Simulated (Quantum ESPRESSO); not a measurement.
# The (100) face of CsCl-type BaZn (slab Ba2Zn3): surface electronic structure, part 2 of 3

How far below the vacuum do the levels of the (100) face of CsCl-type BaZn (slab Ba2Zn3) lie, and where along the normal do they sit? Spin–orbit coupling is left out of the bands unless a step names it.

Quantum ESPRESSO 7.5; DFT, LDA, plane waves, ultrasoft GBRV pseudopotentials, scalar-relativistic.

So far, work function, upper face (eV): step 7 (planar potential and vacuum level) 4.08.

**8. Projected DOS and spectra**

The input, projwfc.in:

```
&projwfc
  prefix = 'pes'
  outdir = './tmp'
  filpdos = 'pes'
  ngauss = 0
  degauss = 0.01102
  DeltaE = 0.05
  Emin = -28.57
  Emax = 13.43
/
```

Launch:

```
> OMP_NUM_THREADS=1 mpirun -n 4 projwfc.x -in projwfc.in > projwfc.out
```

Run time: 2.1 s. Hardware: 4 MPI ranks of Intel Xeon 6975P-C (Granite Rapids), shared host; 7.6 s of CPU time.

This step gave:

| Property | Result |
| --- | --- |
| share of occupied states in no projected shell | 0.0013 of the occupied states in the window |
| DOS at the Fermi level | 4.640 states/eV/cell |

The DOS has structure finer than the step of the table below, so its rows give means over 1 eV, whole bins alone (the curve runs from -30.0 to 3.52 eV). Peaks (eV: height): total -28.2: 13.8, -13.7: 17, -7.3: 70.5; Zn 3d -7.3: 70.2; Ba 5d 0.4: 2.92, 0.9: 3.09, 2.0: 4, 2.5: 3.35; Zn 4p -0.3: 2.65, 0.4: 2.42, 2.5: 3.03, 3.1: 3.40; Zn 4s -3.3: 3.28, 2.8: 0.463.

Table of DOS by E, zero at the Fermi level; means over each step; 7 of 9 lines; values in states/eV/cell:

```csv
E (eV),total,Zn 3d,Ba 5d,Zn 4p,Zn 4s,Ba 6p,Ba 6s
-29,0.0304,0,2.7e-4,0.00205,9.3e-5,0.00172,4.9e-4
-28,3.97,0.00108,0.0419,0.235,0.00531,0.208,0.111
-27,0,0,0,0,0,0,0
-26,0,0,0,0,0,0,0
-25,0,0,0,0,0,0,0
-24,0,0,0,0,0,0,0
-23,0,0,0,0,0,0,0
-22,0,0,0,0,0,0,0
-21,0,0,0,0,0,0,0
-20,0,0,0,0,0,0,0
-19,0,0,0,0,0,0,0
-18,0,0,0,0,0,0,0
-17,0,0,0,0,0,0,0
-16,0,0,0,0,0,0,0
-15,0,0,0,0,0,0,0
-14,5.65,0.0140,0.0590,0.268,0.0541,0.0751,0.0250
-13,6.35,0.0195,0.0560,0.121,0.0213,0.187,0.0296
-12,0,0,0,0,0,0,0
-11,0,0,0,0,0,0,0
-10,0,0,0,0,0,0,0
-9,0,0,0,0,0,0,0
-8,0.400,0.398,0.00129,1.2e-4,7.9e-5,5.1e-4,1.6e-4
-7,29.6,29.4,0.0820,0.0103,0.00666,0.0461,0.0115
-6,0.00815,2.8e-4,6.6e-5,2.2e-4,0.00344,2.6e-4,0.00388
-5,0.518,0.00127,0.00822,0.0319,0.212,0.0889,0.176
-4,2.60,0.0139,0.450,0.150,1.11,0.648,0.225
-3,2.72,0.0157,0.731,0.113,1.36,0.473,0.0193
-2,0.223,4.4e-4,0.0519,0.0438,0.105,0.00298,0.0171
-1,1.37,0.00449,0.506,0.582,0.0425,0.0894,0.138
0,5.04,0.0199,2.20,2.13,0.160,0.262,0.197
1,4.38,0.0148,2.05,1.70,0.171,0.344,0.0385
2,5.30,0.0149,2.91,1.74,0.263,0.177,0.0910
3,5.45,0.0106,2.08,2.58,0.270,0.207,0.0547
```

Simulated valence spectra by photon energy, shown to 13 eV, since a deeper line would dwarf them at some energies; the 100 % can be that line's tail at the edge; this run's widths, added to any smearing of the DOS itself: Gaussian 0.1 eV, Lorentzian 0.1 eV. The intensity by binding energy, zero at the Fermi level; values in % of the maximum within 13 eV:

```
binding energy (eV)  21.2 eV   60 eV  100 eV  1486.7 eV  5414.7 eV
               -1.0    0.297  0.0167  0.0129     0.0356      0.163
               -0.5    0.797  0.0263  0.0160     0.0702      0.334
                0.0     18.5   0.305  0.0667       1.19       5.76
                0.5     25.6   0.434  0.0974       1.71       8.84
                1.0     9.46   0.171  0.0480      0.654       3.44
                1.5     2.13  0.0628  0.0348      0.206       1.27
                2.0    0.856  0.0558  0.0401      0.161       1.26
                2.5     2.34   0.111  0.0655      0.387       3.33
                3.0     9.76   0.369   0.175       1.48       13.4
                3.5     19.7   0.741   0.334       3.05       28.3
                4.0     10.9   0.453   0.240       1.85       17.3
                4.5     1.76   0.221   0.171      0.721       7.07
                5.0    0.673   0.215   0.198      0.476       3.80
                5.5    0.485   0.296   0.296      0.413       1.60
                6.0    0.722   0.584   0.601      0.679      0.944
                6.5     2.46    2.08    2.18       2.49       2.72
                7.0     61.1    51.0    54.3       63.3       64.0
                7.5     23.5    24.2    23.9       23.2       23.3
                8.0     1.39    1.34    1.35       1.39       1.61
                8.5    0.510   0.475   0.478      0.516      0.772
                9.0    0.271   0.245   0.246      0.283      0.587
                9.5    0.170   0.151   0.150      0.191      0.566
               10.0    0.118   0.103   0.102      0.151      0.633
               10.5   0.0871  0.0768  0.0736      0.138      0.789
               11.0   0.0673  0.0616  0.0563      0.148       1.09
               11.5        -  0.0545  0.0454      0.189       1.68
               12.0        -  0.0570  0.0393      0.305       3.11
               12.5        -  0.0904  0.0417      0.755       8.29
```

Maxima picked by a test of local sharpness, so broad peaks and shoulders can be missing; peaks within 0.45 eV of a curve's cut are left out. Valence peaks, by row:

| photon energy (eV) | binding energy (eV) | height (% of the maximum within 13 eV) | main shell | its share (%) |
| --- | --- | --- | --- | --- |
| 21.2 | 7.204 | 100 | Zn 3d | 97.16 |
| 21.2 | 3.354 | 27.21 | Ba 5d | 92.71 |
| 21.2 | 0.2538 | 38.83 | Ba 5d | 90.92 |
| 60 | 7.254 | 100 | Zn 3d | 99.96 |
| 100 | 7.204 | 100 | Zn 3d | 99.99 |
| 1487 | 28.2 | 28.45 | Ba 5s | 98.66 |
| 1487 | 13.65 | 37.16 | Ba 5p | 98.69 |
| 1487 | 13.25 | 37.47 | Ba 5p | 99.04 |
| 1487 | 7.204 | 100 | Zn 3d | 99.82 |
| 1487 | 3.304 | 4.131 | Zn 4s | 62.79 |
| 5415 | 28.2 | 457.8 | Ba 5s | 99.31 |
| 5415 | 13.65 | 422.1 | Ba 5p | 99.3 |
| 5415 | 13.25 | 426.2 | Ba 5p | 99.5 |
| 5415 | 7.204 | 100 | Zn 3d | 98.91 |
| 5415 | 3.304 | 38.48 | Zn 4s | 82.45 |
| 5415 | 0.3038 | 13.09 | Ba 5d | 49.14 |

The intensity, Zn L-alpha has structure finer than the step of the table below, so its rows give means over 1 eV, whole bins alone (the curve runs from -30.0 to 1.42 eV). Peaks (eV: height): -7.2: 99.9.

Shapes are the site's partial DOS without matrix elements, which overweights lines from ligand s bands. Table of intensity, Zn L-alpha by emission energy less the core level's binding energy, zero at the Fermi level; means over each step:

emission energy less the core level's binding energy (eV), intensity, Zn L-alpha (% of the unpolarised maximum) and a bar:
```
      -29        0.0 
      -28        0.0 
      -27        0.0 
      -26        0.0 
      -25        0.0 
      -24        0.1 
      -23        0.1 
      -22        0.1 
      -21        0.1 
      -20        0.1 
      -19        0.1 
      -18        0.1 
      -17        0.2 
      -16        0.2 
      -15        0.3 
      -14        0.4 
      -13        0.5 
      -12        0.7 
      -11        1.0 
      -10        1.9 #
       -9        4.9 ##
       -8       30.0 ############
       -7       77.7 ##############################
       -6       14.6 ######
       -5        3.4 #
       -4        1.6 #
       -3        0.9 
       -2        0.6 
       -1        0.4 
        0        0.3
```

Window up to 3.5 eV. Shell moments, by row:

| element | shell | occupied states an atom | centre of occupied part (eV) | rms width of occupied part (eV) | centre up to the window's top (eV) | rms width up to the window's top (eV) |
| --- | --- | --- | --- | --- | --- | --- |
| Zn | 4s | 1.012 | -3.726 | 2.109 | -2.564 | 3.011 |
| Zn | 4p | 0.8953 | -5.208 | 8.479 | -0.03871 | 5.52 |
| Zn | 3d | 9.97 | -7.167 | 0.3475 | -7.152 | 0.5025 |
| Ba | 5s | 1.697 | -28.2 | 0.1104 | -28.2 | 0.1104 |
| Ba | 6s | 0.4532 | -6.662 | 8.634 | -4.897 | 8.42 |
| Ba | 5p | 5.534 | -13.47 | 0.2737 | -13.47 | 0.2737 |
| Ba | 6p | 0.9729 | -7.392 | 8.081 | -4.585 | 7.909 |
| Ba | 5d | 1.503 | -2.733 | 4.136 | 0.5842 | 3.035 |

Shapes are the site's partial DOS without matrix elements, which overweights lines from ligand s bands. Emission peaks, by row:

```
      line  energy (eV)  height (%)
Zn L-alpha       -7.154         100
```

The spectra weight each projected shell by its atomic cross section (Dirac–Hartree–Slater) and angular factor, for linear light with the analyser at 0° from the polarisation. Broadening, on top of any smearing of the DOS itself: a Gaussian of 0.1 eV and a Lorentzian of 0.1 eV plus 0 times the binding energy (full widths), Fermi edge at 77 K. Each atom is damped by exp[−depth/(λ cos θ)], θ = 45° from the normal, λ from the universal curve. Curves are cut 10 eV under the photon energy, above any shell that the free atom's threshold puts out of reach, or at the lower edge of the window: 11.2 eV at 21.2 eV, 30 eV at 60 eV, 30 eV at 100 eV, 30 eV at 1486.7 eV and 30 eV at 5414.7 eV. Dipole terms alone, which is rough above 3 keV; no background, satellites or final-state effects.

Share of each shell in the spectrum's area (%), by photon energy:

```
shell  21.2 eV  60 eV  100 eV  1486.7 eV  5414.7 eV
Zn 4s      0.6    1.0     0.6        2.8        5.4
Zn 4p      2.8    0.0     0.0        0.5        0.3
Zn 3d     47.6   90.8    96.7       51.0        7.9
Ba 5s      0.0    1.5     1.4       11.0       27.8
Ba 5p      0.0    5.1     1.0       31.6       56.1
Ba 5d     47.7    1.5     0.1        2.5        1.5
```

Cross sections used, in Mb an electron:

```
shell  21.2 eV   60 eV  100 eV  1486.7 eV  5414.7 eV
Zn 4s    0.018   0.040   0.026     4.0e-4     2.8e-5
Zn 4p     0.12  0.0055  0.0045     9.7e-5     2.9e-6
Zn 3d     0.39    0.93    0.78     0.0011     8.0e-6
Ba 5s        -   0.072   0.064     0.0014     1.3e-4
Ba 5p        -    0.13   0.047     0.0014     9.2e-5
Ba 5d      2.4   0.075  0.0080     4.6e-4     1.1e-5
```

At the Fermi level the DOS is 4.64 states/eV a cell, and on the broadened curves Zn 4p holds 46 % of the total there.

**9. Bands by layer**

The bands are solved at chosen points on the fixed potential, and their plane-wave coefficients give each state's share by layer.

The input, bands.in:

```
&control
  calculation = 'bands'
  prefix = 'pes'
  outdir = './tmp'
  pseudo_dir = './pp'
  verbosity = 'high'
/
&system
  ibrav = 0
  nat = 5
  ntyp = 2
  ecutwfc = 40.0
  ecutrho = 200.0
  occupations = 'smearing'
  nbnd = 51
  smearing = 'fd'
  degauss = 0.00367
/
&electrons
  conv_thr = 3e-08
  mixing_beta = 0.3
  electron_maxstep = 120
  mixing_mode = 'local-TF'
  diago_full_acc = .true.
/
ATOMIC_SPECIES
Zn 65.3800 zn_lda_v1.uspp.F.UPF
Ba 137.3270 ba_lda_v1.uspp.F.UPF
CELL_PARAMETERS angstrom
 4.078513210 0.000000000 0.000000000
 0.000000000 4.078513210 0.000000000
 0.000000000 0.000000000 21.157026250
ATOMIC_POSITIONS crystal
Zn 0.500000000 0.500000000 0.666378080
Ba 1.000000000 1.000000000 0.590909530
Zn 0.500000000 0.500000000 0.500000000
Ba 1.000000000 1.000000000 0.409090470
Zn 0.500000000 0.500000000 0.333621920
K_POINTS crystal
48
 0.50000000 0.50000000 0.00000000 1
 0.47500000 0.47500000 0.00000000 1
 0.45000000 0.45000000 0.00000000 1
 0.42500000 0.42500000 0.00000000 1
 0.40000000 0.40000000 0.00000000 1
 0.37500000 0.37500000 0.00000000 1
 ! [... 40 more points ...]
 0.50000000 0.42857143 0.00000000 1
 0.50000000 0.46428571 0.00000000 1
```

Launch:

```
> OMP_NUM_THREADS=1 mpirun -n 4 pw.x -nk 4 -in bands.in > bands.out
```

The job ended after 51 s (4 MPI ranks; 3.4 min of CPU time).

A(k,E), total over k along the path and E. Zero: Fermi level.

Ten even steps from '_' (0.1 eV⁻¹) to '@' (15.4 eV⁻¹), each cell a mean:
```
______..............::::--::::::......................______
________....::::..::::..__....::::::::........::::..________
________....____........................::::..........______
______..................__......____....::::....____________
::::........::::::....................::::::....______..::::
..........____........................______................
............::..________..______....__________..::::::::....
__..........______________________....____________........__
....____________________________________________________....
____________________________________________________________
____________________________________________________________
____________________________________________________________
______________________________________________......________
________......____________________....::::..::......________
__________..________________________..______________________
____________________________________________________________
____________________________________________________________
____________________________________________________________
____________________________________________________________
............................................................
@@@@@@@@@@@@@@@@@@@@@@@@@@@@@@@@@@@@@@@@@@@@@@@@@@@@@@@@@@@@
++++++++++++++++****************************++++++++++++++++
```
Columns: k along the path (Å⁻¹) from 0 to 2.63; rows upwards: E (eV) from -7.7 to 3.18.

A(k,E), top over k along the path and E. Zero: Fermi level.

Ten even steps from '_' (0.05 eV⁻¹) to '@' (4.53 eV⁻¹), each cell a mean:
```
__........::::....::::--==----::......::......::::::......__
______......::::::::::......::::----::::....::----..________
______....::____................::::::::----::..::::....____
..__....::::::::::....______....____....::::....__......__..
::::::::::::------::..................::::::....____....::::
::::::::........::::..........::::::....____..............::
::::::......::..____................__________..::----::::::
____........______..__________..........................____
..______________________..________________________________..
____________________________________________________________
____________________________________________________________
____________________________________________________________
________....____________________________............________
..............____________________..::::::::::::............
____________......______________......______________________
____________________............____________________________
____________________________________________________________
____________________________________________________________
____________________________________________________________
............__________......______________________..........
@@@@@@@@@@@@@@@@@@@@@@@@@@@@@@@@@@@@@@@@@@@@@@@@@@@@@@@@@@@@
%%%%%%%%%%%%%%%%%%%%@@%%%%%%@@@@%%%%%%%%%%%%%%%%%%%%%%%%%%%%
```
Columns: k along the path (Å⁻¹) from 0 to 2.63; rows upwards: E (eV) from -7.7 to 3.18.

A(k,E), middle over k along the path and E. Zero: Fermi level.

Values in eV⁻¹, 12 rows by 16 columns, each cell a mean:
```
0.18 0.29 0.60 0.97 0.68 0.64 0.68 0.68 0.62 0.69 0.59 0.38 0.67 0.53 0.27 0.18
0.49 0.47 0.65 0.42 0.50 0.96 1.07 1.06 0.96 0.76 0.67 0.63 0.53 0.57 0.48 0.49
0.72 0.52 0.48 0.46 0.84 0.63 0.41 0.45 0.54 0.64 0.92 1.03 0.67 0.50 0.38 0.71
0.36 0.86 0.83 1.14 0.71 0.38 0.37 0.38 0.57 0.49 0.17 0.14 0.48 0.67 0.95 0.36
1.08 0.70 0.50 0.15 0.14 0.24 0.24 0.24 0.21 0.32 0.31 0.14 0.32 0.62 0.71 1.08
0.48 0.18 0.07 0.05 0.04 0.05 0.05 0.05 0.04 0.05 0.23 0.40 0.25 0.08 0.17 0.47
0.11 0.36 0.36 0.24 0.19 0.21 0.23 0.21 0.16 0.11 0.10 0.13 0.14 0.32 0.37 0.11
0.26 0.37 0.45 0.35 0.30 0.25 0.22 0.24 0.32 0.47 0.77 0.80 0.77 0.58 0.39 0.26
0.29 0.20 0.18 0.38 0.43 0.20 0.14 0.16 0.36 0.41 0.14 0.10 0.10 0.11 0.19 0.29
0.13 0.13 0.13 0.13 0.19 0.43 0.49 0.47 0.27 0.14 0.13 0.12 0.12 0.12 0.13 0.13
1.11 1.09 1.06 1.03 1.02 1.02 1.03 1.03 1.01 1.01 1.02 1.03 1.04 1.06 1.09 1.11
3.73 3.75 3.78 3.82 3.83 3.84 3.84 3.84 3.84 3.84 3.83 3.83 3.81 3.78 3.75 3.73
```
Columns: k along the path (Å⁻¹) from 0 to 2.63; rows upwards: E (eV) from -7.7 to 3.18.

Peaks of A(k,E) at the labelled points: for each region the eleven nearest the zero at most, each over 6 % of that point's highest, and the highest may be left out; weight and spread sum the levels within three half widths or 0.3 eV, so near peaks share levels. Peaks of the spectral function, the first 40 of 76 rows:

| point | weight on | E (eV) | A (1/eV) | weight near the peak | rms spread of levels (eV) |
| --- | --- | --- | --- | --- | --- |
| M | total | -7.22 | 23.96 | 15 | 0.115 |
| M | total | -4.14 | 2.323 | 1 | 0 |
| M | total | -3.46 | 2.315 | 1 | 0 |
| M | total | -1.78 | 2.37 | 1 | 0 |
| M | total | -1 | 4.448 | 2 | 0 |
| M | total | 0.22 | 4.721 | 3 | 0.205 |
| M | total | 0.64 | 3.203 | 5 | 0.375 |
| M | total | 1.04 | 4.805 | 3 | 0.19 |
| M | total | 1.7 | 2.501 | 1 | 0 |
| M | total | 2.76 | 2.285 | 1 | 0 |
| M | top | -7.22 | 10.27 | 5.029 | 0.04 |
| M | top | -4.14 | 0.708 | 0.297 | 0 |
| M | top | -3.46 | 1.044 | 0.465 | 0 |
| M | top | -1.78 | 0.688 | 0.292 | 0 |
| M | top | -0.98 | 0.929 | 0.401 | 0 |
| M | top | 0.22 | 2.111 | 1.298 | 0.198 |
| M | top | 0.64 | 1.235 | 2.033 | 0.377 |
| M | top | 1.04 | 1.768 | 1.115 | 0.191 |
| M | top | 1.7 | 0.687 | 0.256 | 0 |
| M | top | 2.76 | 0.977 | 0.433 | 0 |
| M | middle | -7 | 9.925 | 4.943 | 0.049 |
| M | middle | -4.16 | 0.907 | 0.406 | 0 |
| M | middle | -1.78 | 0.993 | 0.416 | 0 |
| M | middle | -1 | 2.59 | 1.198 | 0 |
| M | middle | 0.66 | 0.738 | 0.769 | 0.187 |
| M | middle | 1.04 | 1.268 | 0.769 | 0.187 |
| M | middle | 1.7 | 1.126 | 0.489 | 0 |
| Γ | total | -7.24 | 23.42 | 15 | 0.118 |
| Γ | total | -5.42 | 2.44 | 1 | 0 |
| Γ | total | -4.56 | 2.331 | 1 | 0 |
| Γ | total | -3.16 | 2.232 | 1 | 0 |
| Γ | total | -0.9 | 2.273 | 1 | 0 |
| Γ | total | 0.08 | 2.581 | 2 | 0.209 |
| Γ | total | 0.48 | 2.823 | 3 | 0.316 |
| Γ | total | 0.84 | 2.717 | 2 | 0.178 |
| Γ | total | 1.8 | 4.536 | 2 | 0 |
| Γ | total | 2.92 | 7.115 | 4 | 0.09 |
| Γ | top | -7.26 | 9.979 | 5.023 | 0.048 |
| Γ | top | -5.42 | 0.715 | 0.286 | 0 |
| Γ | top | -4.56 | 1.068 | 0.473 | 0 |

States with weight above 0.08 nearest the zero at M of the zone, within the window kept, -7.3 to 3.3 eV (levels that the program groups as degenerate share a row):

```csv
E (eV),"weight, total","weight, top","weight, middle"
-6.95,1.00,0.00,1.00
-4.15,1.00,0.30,0.41
-3.47,1.00,0.47,0.07
-1.78,1.00,0.29,0.42
-0.99,2.00,0.40,1.20
0.21,2.00,0.92,0.16
0.64,1.00,0.38,0.24
1.05,2.00,0.74,0.53
1.70,1.00,0.26,0.49
2.76,1.00,0.43,0.13
```

States with weight above 0.08 nearest the zero at Γ of the zone, within the window kept, -7.3 to 3.3 eV (levels that the program groups as degenerate share a row):

```csv
E (eV),"weight, total","weight, top","weight, middle"
-4.56,1.00,0.47,0.05
-3.16,1.00,0.30,0.39
-0.89,1.00,0.39,0.22
0.07,1.00,0.39,0.21
0.49,1.00,0.38,0.25
0.84,1.00,0.42,0.15
1.79,2.00,0.42,1.16
2.83,1.00,0.34,0.23
2.92,2.00,0.88,0.23
3.08,1.00,0.36,0.21
```

States with weight above 0.08 nearest the zero at X of the zone, within the window kept, -7.3 to 3.3 eV (levels that the program groups as degenerate share a row):

| E (eV) | weight, total | weight, top | weight, middle |
| --- | --- | --- | --- |
| -1.66 | 1.00 | 0.29 | 0.43 |
| -0.64 | 1.00 | 0.47 | 0.06 |
| 0.83 | 1.00 | 0.31 | 0.39 |
| 0.96 | 1.00 | 0.31 | 0.37 |
| 1.36 | 1.00 | 0.34 | 0.32 |
| 1.39 | 1.00 | 0.34 | 0.32 |
| 1.94 | 1.00 | 0.42 | 0.16 |
| 2.08 | 1.00 | 0.46 | 0.09 |
| 2.16 | 1.00 | 0.44 | 0.12 |
| 2.85 | 1.00 | 0.40 | 0.20 |

(Part 2 of 3 ends here.)

[Logs are printed without paths, hosts, clocks, repeated set-up lines and the standing remarks that a program may print on its own settings, such as how far it seeks lower states.]

[Hosts, paths, dates, database ids (printed as entryN), source tags and the programs' standing remarks are cut or masked in the printed files.]

[Maps of the electrostatic potential energy from the unnamed code leave out the sawtooth potential of an applied field or a dipole correction, so their vacuum need not be flat; work functions include it.]
